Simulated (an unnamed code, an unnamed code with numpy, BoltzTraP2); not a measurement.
# Ga2O3: band edges, effective masses and transport, part 2 of 3

How do electrons and holes move in Ga2O3? Find the band edges, their curvature and the transport coefficients against doping.

unnamed code; DFT PBEsol, scalar-relativistic, plane waves, PAW.

So far. Step 4 (Band mesh and path): On this path the gap is indirect, 2.30 eV, with the valence top between M2 and D and the conduction bottom at Γ. The least direct gap is 2.33 eV. Step 7 (Effective masses): The refined gap is 2.303 eV, 4 meV under the value on the ground-state mesh, which misses an extremum.

**8. Transport from the interpolated bands**

Boltzmann transport with one relaxation time: doping only moves the chemical potential, and τ drops out of the Seebeck and Hall coefficients.

This step: DFT PBEsol, scalar-relativistic, plane waves, PAW (unnamed code with numpy post-processing).

This step gave:

```yaml
hole_density_of_states_mass_at_300_k: 7.44 m_e, all valleys
electron_density_of_states_mass_at_300_k: 0.241 m_e, all valleys; rough where light
gap_used: 2.303 eV
```

Rigid bands, constant relaxation time; rows that the mesh does not resolve are left out. Transport, by row, the first 40 of 42 rows:

| T (K) | doping (cm^-3, + holes) | mu - E_VBM (eV) | S x (uV/K) | S y (uV/K) | S z (uV/K) | sigma/tau x (1/(Ω m s)) | sigma/tau y (1/(Ω m s)) | sigma/tau z (1/(Ω m s)) | kappa_e/tau x (W/(m K s)) | kappa_e/tau y (W/(m K s)) | kappa_e/tau z (W/(m K s)) | S² sigma/tau x (W/(m K² s)) | S² sigma/tau y (W/(m K² s)) | S² sigma/tau z (W/(m K² s)) | R_H, B along z (cm³/C) | Lorenz number (1e-8 V²/K²) | conductivity mass (m_e) | minority/majority carriers | mean S with tau ~ 1/DOS (uV/K) |
| --- | --- | --- | --- | --- | --- | --- | --- | --- | --- | --- | --- | --- | --- | --- | --- | --- | --- | --- | --- |
| 300 | -1.00e21 | 3.407 | -9.8 | -10.1 | -9.8 | 6.38e19 | 6.59e19 | 6.43e19 | 4.66e14 | 4.72e14 | 4.70e14 | 6.18e9 | 6.75e9 | 6.15e9 | -0.00619 | 2.42 | 0.436 | 3.00e-58 | -0.8 |
| 300 | -3.00e20 | 2.879 | -18.1 | -19.1 | -19.4 | 2.51e19 | 2.56e19 | 2.64e19 | 1.83e14 | 1.76e14 | 1.97e14 | 8.28e9 | 9.32e9 | 9.97e9 | -0.0206 | 2.4 | 0.329 | 7.40e-49 | -6.6 |
| 300 | -1.00e20 | 2.601 | -35.2 | -36.2 | -33.7 | 9.82e18 | 9.37e18 | 1.03e19 | 6.99e13 | 6.91e13 | 7.33e13 | 1.21e10 | 1.23e10 | 1.16e10 | -0.0627 | 2.4 | 0.287 | 1.00e-43 | -18.7 |
| 300 | -3.00e19 | 2.44 | -74.1 | -74.6 | -75.4 | 3.22e18 | 3.10e18 | 3.29e18 | 2.16e13 | 2.08e13 | 2.25e13 | 1.77e10 | 1.72e10 | 1.87e10 | -0.208 | 2.25 | 0.264 | 1.70e-40 | -48 |
| 300 | 1.00e17 | 0.2206 | 951.8 | 940.5 | 974.9 | 8.96e14 | 4.67e14 | 1.29e15 | 4.22e9 | 2.30e9 | 5.72e9 | 8.11e8 | 4.13e8 | 1.23e9 | 67.3 | 1.54 | 3.18 | 3.10e-34 | 899.4 |
| 300 | 1.00e18 | 0.1611 | 753.4 | 742.1 | 776.5 | 8.96e15 | 4.67e15 | 1.29e16 | 4.22e10 | 2.30e10 | 5.72e10 | 5.08e9 | 2.57e9 | 7.80e9 | 6.73 | 1.54 | 3.18 | 3.10e-36 | 701 |
| 300 | 3.00e18 | 0.1327 | 658.7 | 647.5 | 681.8 | 2.69e16 | 1.40e16 | 3.88e16 | 1.27e11 | 6.90e10 | 1.72e11 | 1.17e10 | 5.87e9 | 1.80e10 | 2.24 | 1.54 | 3.18 | 3.40e-37 | 606.4 |
| 300 | 1.00e19 | 0.1015 | 555.1 | 543.9 | 578 | 8.95e16 | 4.66e16 | 1.29e17 | 4.22e11 | 2.30e11 | 5.72e11 | 2.76e10 | 1.38e10 | 4.32e10 | 0.673 | 1.54 | 3.18 | 3.10e-38 | 502.9 |
| 300 | 3.00e19 | 0.0728 | 460.8 | 449.9 | 483.4 | 2.68e17 | 1.39e17 | 3.89e17 | 1.27e12 | 6.88e11 | 1.72e12 | 5.69e10 | 2.82e10 | 9.09e10 | 0.224 | 1.54 | 3.18 | 3.40e-39 | 408.9 |
| 300 | 1.00e20 | 0.0407 | 358.2 | 348.1 | 379.7 | 8.89e17 | 4.58e17 | 1.30e18 | 4.20e12 | 2.27e12 | 5.74e12 | 1.14e11 | 5.56e10 | 1.88e11 | 0.0675 | 1.54 | 3.19 | 2.90e-40 | 307.6 |
| 300 | 3.00e20 | 0.0096 | 266.7 | 258.7 | 285.3 | 2.63e18 | 1.33e18 | 3.94e18 | 1.25e13 | 6.62e12 | 1.74e13 | 1.87e11 | 8.89e10 | 3.21e11 | 0.0227 | 1.54 | 3.21 | 2.90e-41 | 219.1 |
| 300 | 1.00e21 | -0.0301 | 172.8 | 169.1 | 183.8 | 8.26e18 | 4.03e18 | 1.31e19 | 4.01e13 | 2.03e13 | 5.89e13 | 2.46e11 | 1.15e11 | 4.44e11 | 0.00702 | 1.56 | 3.33 | 1.90e-42 | 132.9 |
| 600 | -3.00e20 | 2.873 | -36 | -37.5 | -35.8 | 2.50e19 | 2.49e19 | 2.65e19 | 3.56e14 | 3.55e14 | 3.75e14 | 3.25e10 | 3.51e10 | 3.40e10 | -0.0208 | 2.37 | 0.332 | 4.20e-24 | -14.5 |
| 600 | -1.00e20 | 2.593 | -69.5 | -70.6 | -70.6 | 9.68e18 | 9.37e18 | 1.01e19 | 1.30e14 | 1.27e14 | 1.36e14 | 4.67e10 | 4.67e10 | 5.05e10 | -0.0625 | 2.25 | 0.29 | 2.90e-21 | -40.2 |
| 600 | -3.00e19 | 2.423 | -133.2 | -133.4 | -134.7 | 3.14e18 | 3.02e18 | 3.24e18 | 3.85e13 | 3.73e13 | 3.99e13 | 5.57e10 | 5.38e10 | 5.87e10 | -0.208 | 2.05 | 0.27 | 2.50e-19 | -93.9 |
| 600 | -1.00e19 | 2.33 | -211.5 | -211.6 | -212.9 | 1.08e18 | 1.04e18 | 1.10e18 | 1.24e13 | 1.20e13 | 1.29e13 | 4.82e10 | 4.65e10 | 5.01e10 | -0.626 | 1.93 | 0.262 | 4.60e-18 | -166.5 |
| 600 | -3.00e18 | 2.254 | -308.7 | -308.8 | -310 | 3.28e17 | 3.16e17 | 3.35e17 | 3.66e12 | 3.54e12 | 3.79e12 | 3.12e10 | 3.01e10 | 3.22e10 | -2.09 | 1.87 | 0.259 | 6.70e-17 | -260.6 |
| 600 | -1.00e18 | 2.193 | -401.4 | -401.5 | -402.6 | 1.10e17 | 1.06e17 | 1.12e17 | 1.21e12 | 1.17e12 | 1.26e12 | 1.77e10 | 1.70e10 | 1.82e10 | -6.26 | 1.85 | 0.258 | 6.50e-16 | -352.3 |
| 600 | -1.00e17 | 2.072 | -598.9 | -599 | -600.2 | 1.10e16 | 1.06e16 | 1.12e16 | 1.21e11 | 1.17e11 | 1.25e11 | 3.94e9 | 3.79e9 | 4.04e9 | -62.6 | 1.85 | 0.258 | 6.70e-14 | -549.3 |
| 600 | 1.00e17 | 0.5041 | 1023 | 1026 | 1030 | 6.85e14 | 3.36e14 | 1.09e15 | 4.41e9 | 2.67e9 | 6.69e9 | 7.17e8 | 3.54e8 | 1.16e9 | 79.4 | 1.08 | 4 | 6.80e-14 | 1013 |
| 600 | 1.00e18 | 0.385 | 824.6 | 827.2 | 831.1 | 6.85e15 | 3.36e15 | 1.09e16 | 4.41e10 | 2.67e10 | 6.69e10 | 4.66e9 | 2.30e9 | 7.55e9 | 7.94 | 1.08 | 4 | 6.80e-16 | 815 |
| 600 | 3.00e18 | 0.3282 | 730 | 732.6 | 736.4 | 2.05e16 | 1.01e16 | 3.28e16 | 1.32e11 | 8.01e10 | 2.01e11 | 1.09e10 | 5.41e9 | 1.78e10 | 2.65 | 1.08 | 4 | 7.50e-17 | 720.3 |
| 600 | 1.00e19 | 0.2659 | 626.2 | 628.9 | 632.6 | 6.84e16 | 3.36e16 | 1.09e17 | 4.40e11 | 2.67e11 | 6.69e11 | 2.68e10 | 1.33e10 | 4.38e10 | 0.794 | 1.09 | 4 | 6.80e-18 | 616.7 |
| 600 | 3.00e19 | 0.2089 | 531.6 | 534.3 | 538 | 2.05e17 | 1.01e17 | 3.28e17 | 1.32e12 | 8.01e11 | 2.01e12 | 5.80e10 | 2.87e10 | 9.49e10 | 0.265 | 1.09 | 4 | 7.50e-19 | 522.3 |
| 600 | 1.00e20 | 0.1461 | 428 | 430.9 | 434.2 | 6.81e17 | 3.34e17 | 1.09e18 | 4.39e12 | 2.66e12 | 6.69e12 | 1.25e11 | 6.20e10 | 2.06e11 | 0.0796 | 1.09 | 4.02 | 6.60e-20 | 419.4 |
| 600 | 3.00e20 | 0.0875 | 333.8 | 337.2 | 339.4 | 2.02e18 | 9.89e17 | 3.25e18 | 1.31e13 | 7.95e12 | 2.01e13 | 2.25e11 | 1.12e11 | 3.74e11 | 0.0267 | 1.09 | 4.05 | 7.10e-21 | 327.2 |
| 600 | 1.00e21 | 0.019 | 231.4 | 236.3 | 235.4 | 6.50e18 | 3.16e18 | 1.06e19 | 4.29e13 | 2.62e13 | 6.68e13 | 3.48e11 | 1.76e11 | 5.85e11 | 0.00815 | 1.12 | 4.18 | 5.70e-22 | 231.4 |
| 900 | -3.00e20 | 2.865 | -54 | -55.9 | -53.3 | 2.47e19 | 2.47e19 | 2.61e19 | 5.13e14 | 5.12e14 | 5.35e14 | 7.21e10 | 7.72e10 | 7.43e10 | -0.0209 | 2.3 | 0.336 | 9.30e-16 | -23.2 |
| 900 | -1.00e20 | 2.579 | -100.1 | -101.9 | -101.4 | 9.48e18 | 9.21e18 | 9.93e18 | 1.81e14 | 1.78e14 | 1.89e14 | 9.50e10 | 9.56e10 | 1.02e11 | -0.0627 | 2.12 | 0.295 | 1.10e-13 | -62 |
| 900 | -3.00e19 | 2.394 | -177 | -178 | -178.7 | 3.04e18 | 2.94e18 | 3.15e18 | 5.33e13 | 5.22e13 | 5.55e13 | 9.54e10 | 9.31e10 | 1.01e11 | -0.209 | 1.96 | 0.278 | 4.00e-12 | -131.4 |
| 900 | -1.00e19 | 2.279 | -262 | -262.7 | -263.7 | 1.04e18 | 1.00e18 | 1.07e18 | 1.75e13 | 1.71e13 | 1.82e13 | 7.13e10 | 6.92e10 | 7.46e10 | -0.627 | 1.88 | 0.272 | 5.30e-11 | -212.8 |
| 900 | -3.00e18 | 2.175 | -362.1 | -362.7 | -363.8 | 3.14e17 | 3.03e17 | 3.24e17 | 5.20e12 | 5.08e12 | 5.41e12 | 4.12e10 | 3.99e10 | 4.29e10 | -2.09 | 1.85 | 0.269 | 6.80e-10 | -311.3 |
| 900 | -1.00e18 | 2.087 | -455.6 | -456.3 | -457.4 | 1.05e17 | 1.01e17 | 1.08e17 | 1.73e12 | 1.69e12 | 1.80e12 | 2.18e10 | 2.11e10 | 2.26e10 | -6.27 | 1.84 | 0.269 | 6.40e-9 | -404.4 |
| 900 | -1.00e17 | 1.907 | -653.6 | -654.2 | -655.3 | 1.05e16 | 1.02e16 | 1.08e16 | 1.72e11 | 1.68e11 | 1.80e11 | 4.50e9 | 4.34e9 | 4.65e9 | -62.7 | 1.84 | 0.268 | 6.50e-7 | -602.1 |
| 900 | 1.00e17 | 0.8017 | 1051 | 1067 | 1053 | 5.73e14 | 2.90e14 | 9.32e14 | 5.03e9 | 3.73e9 | 7.53e9 | 6.33e8 | 3.30e8 | 1.03e9 | 83.5 | 1.01 | 4.71 | 6.50e-7 | 1054 |
| 900 | 1.00e18 | 0.6231 | 852.8 | 868.2 | 854.8 | 5.73e15 | 2.90e15 | 9.32e15 | 4.97e10 | 3.68e10 | 7.48e10 | 4.17e9 | 2.19e9 | 6.81e9 | 8.36 | 0.998 | 4.71 | 6.50e-9 | 860.6 |
| 900 | 3.00e18 | 0.5379 | 758.1 | 773.6 | 760.1 | 1.72e16 | 8.71e15 | 2.80e16 | 1.49e11 | 1.10e11 | 2.24e11 | 9.88e9 | 5.21e9 | 1.61e10 | 2.79 | 0.998 | 4.71 | 7.20e-10 | 766 |
| 900 | 1.00e19 | 0.4445 | 654.4 | 669.8 | 656.3 | 5.73e16 | 2.90e16 | 9.32e16 | 4.97e11 | 3.68e11 | 7.48e11 | 2.45e10 | 1.30e10 | 4.01e10 | 0.836 | 0.999 | 4.71 | 6.50e-11 | 662.2 |
| 900 | 3.00e19 | 0.3591 | 559.7 | 575.2 | 561.6 | 1.72e17 | 8.71e16 | 2.79e17 | 1.49e12 | 1.10e12 | 2.24e12 | 5.38e10 | 2.88e10 | 8.81e10 | 0.279 | 1 | 4.71 | 7.20e-12 | 567.7 |
| 900 | 1.00e20 | 0.2651 | 455.9 | 471.6 | 457.8 | 5.71e17 | 2.90e17 | 9.29e17 | 4.98e12 | 3.68e12 | 7.49e12 | 1.19e11 | 6.44e10 | 1.95e11 | 0.0837 | 1 | 4.73 | 6.40e-13 | 464.2 |

Mean of the diagonal. The Seebeck coefficient by p-type doping:

| p-type doping (cm^-3) | 300 K (μV/K) | 600 K (μV/K) | 900 K (μV/K) |
| --- | --- | --- | --- |
| 1.0e17 | 956 | 1026 | 1057 |
| 1.0e18 | 757 | 828 | 859 |
| 3.0e18 | 663 | 733 | 764 |
| 1.0e19 | 559 | 629 | 660 |
| 3.0e19 | 465 | 535 | 566 |
| 1.0e20 | 362 | 431 | 462 |
| 3.0e20 | 270 | 337 | 367 |
| 1.0e21 | 175 | 234 | 263 |

The density of states has structure finer than the step of the table below, so its rows give means over 0.2 eV, whole bins alone (the curve runs from -1.5 to 3.8 eV). Peaks (eV: height): -1.40: 8.67, -0.92: 10.9, -0.74: 13.0, -0.54: 11.4, -0.10: 11.0.

Density of states against energy, zero at the valence-band maximum; means over each step:

energy (eV), density of states (states/eV/cell) and a bar:
```
     -1.4        7.9 #######################
     -1.2        7.8 ######################
     -1.0        9.7 ############################
     -0.8       10.5 ##############################
     -0.6       10.4 ##############################
     -0.4        4.9 ##############
     -0.2        5.3 ###############
      0.0        2.0 ######
      0.2        0.0 
      0.4        0.0 
      0.6        0.0 
      0.8        0.0 
      1.0        0.0 
      1.2        0.0 
      1.4        0.0 
      1.6        0.0 
      1.8        0.0 
      2.0        0.0 
      2.2        0.0 
      2.4        0.0 
      2.6        0.1 
      2.8        0.1 
      3.0        0.1 
      3.2        0.1 
      3.4        0.2 #
      3.6        0.2 #
```

Settings: bands on 12×12×8 points, 1744 star functions (5 a point), sums on 81×81×42; no shift of the gap.

The thermal density-of-states mass of electrons, 0.24 mₑ, agrees with 0.23 mₑ from the curvature and the valley count.

**9. BoltzTraP2**

BoltzTraP2 reads the same dense bands, as an independent check.

This step: DFT PBEsol, scalar-relativistic, plane waves, PAW; rigid bands, constant relaxation time (BoltzTraP2 26.3.1).

The run is started by

```bash
> btp2 -vv -n 4 interpolate -m 5 -e -0.11 -E 0.11 boltztrap.boltztrap
> btp2 -vv -n 4 integrate interpolation.bt2 300:1000:300
```

The job ended after 5.1 s (4 threads of Arm Neoverse V1, shared host; peak memory 1.1 GiB; 5 s of CPU time).

(Continued in part 3 of 3.)

[Launcher and loader lines and one remark on files are left out of these logs.]

[Logs are printed without paths, hosts, clocks, repeated set-up lines and the standing remarks that a program may print on its own settings, such as how far it seeks lower states.]

[Hosts, paths, dates, database ids (printed as entryN), source tags and the programs' standing remarks are cut or masked in the printed files.]
